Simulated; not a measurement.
System: EuFe2As2, space group I4/mmm.

```yaml
crystal:
  lattice:
    - [-1.95310, 1.95310, 6.06235]
    - [3.90620, -3.90620, 12.12470]
    - [1.95310, 1.95310, -6.06235]
  atoms:
    - { symbol: Eu, position: [0.00000, 0.00000, 0.00000] }
    - { symbol: Eu, position: [0.00000, 0.50000, 0.00000] }
    - { symbol: Fe, position: [0.25000, 0.37500, 0.50000] }
    - { symbol: Fe, position: [0.25000, 0.87500, 0.50000] }
    - { symbol: Fe, position: [0.75000, 0.12500, 0.50000] }
    - { symbol: Fe, position: [0.75000, 0.62500, 0.50000] }
    - { symbol: As, position: [0.36250, 0.18125, 0.00000] }
    - { symbol: As, position: [0.36250, 0.68125, 0.00000] }
    - { symbol: As, position: [0.63750, 0.31875, 0.00000] }
    - { symbol: As, position: [0.63750, 0.81875, 0.00000] }
```

Level of theory: PBEsol with U = 6 eV on Eu f; plane-wave spin-polarised DFT, collinear, default PAW files, self-consistent single point. Run with cutoff 420 eV, 16×8×16 k-mesh, Fermi-Dirac occupations, smearing width 0.05 eV, initial order antiferro q=(0,1/2,0) +-+--+, supercell matrix ([1, 0, 0], [0, 2, 0], [0, 0, 1]), start orbitals atoms, starting moments 7 -7 2.8 -2.8 -2.8 2.8 0 0 0 0 μB. Functional: PBEsol with U = 6 eV on Eu f. The cell is a database entry; whether it is the phase that this substance takes at low temperature was not checked, so the results belong to this structure alone. The 4f shell is half filled, so it carries no orbital moment to first order.

Give the site moment at this level of theory.

By Hund's rule a half-filled 4f shell holds seven parallel spins, so Eu carries about 7 μB. Opposed moments of equal size cancel, so the cell has no net moment. Symmetry leaves 3 kinds of site among the 10 atoms, and equivalent atoms carry values of equal size. Of the site moment by atom, the largest in size is 6.92 μB, on Eu1.

Site moment by atom:

```tsv
atom	site moment (μB)
Eu1	6.92
Eu2	-6.92
Fe3	1.53
Fe4	-1.53
Fe5	-1.53
Fe6	1.53
As7	0.02
As8	-0.02
As9	-0.02
As10	0.02
```

Run time: 3.8 min on 8 threads of Arm Neoverse V2, shared host (SCF, PBEsol+U, spin-polarised, EuFe2As2, 10 atoms, k-mesh 16×8×16, cutoff 420 eV).

[Logs and program files are shortened in this print: banners, set-up blocks, solver, clock and traceback lines can be left out without a mark of their own.]

[Logs are printed without paths, hosts, clocks, repeated set-up lines and the standing remarks that a program may print on its own settings, such as how far it seeks lower states.]

[Hosts, paths, dates, database ids (printed as entryN), source tags and the programs' standing remarks are cut or masked in the printed files.]

[Where a cell is said to come from a database of computed structures, the database is the Materials Project.]
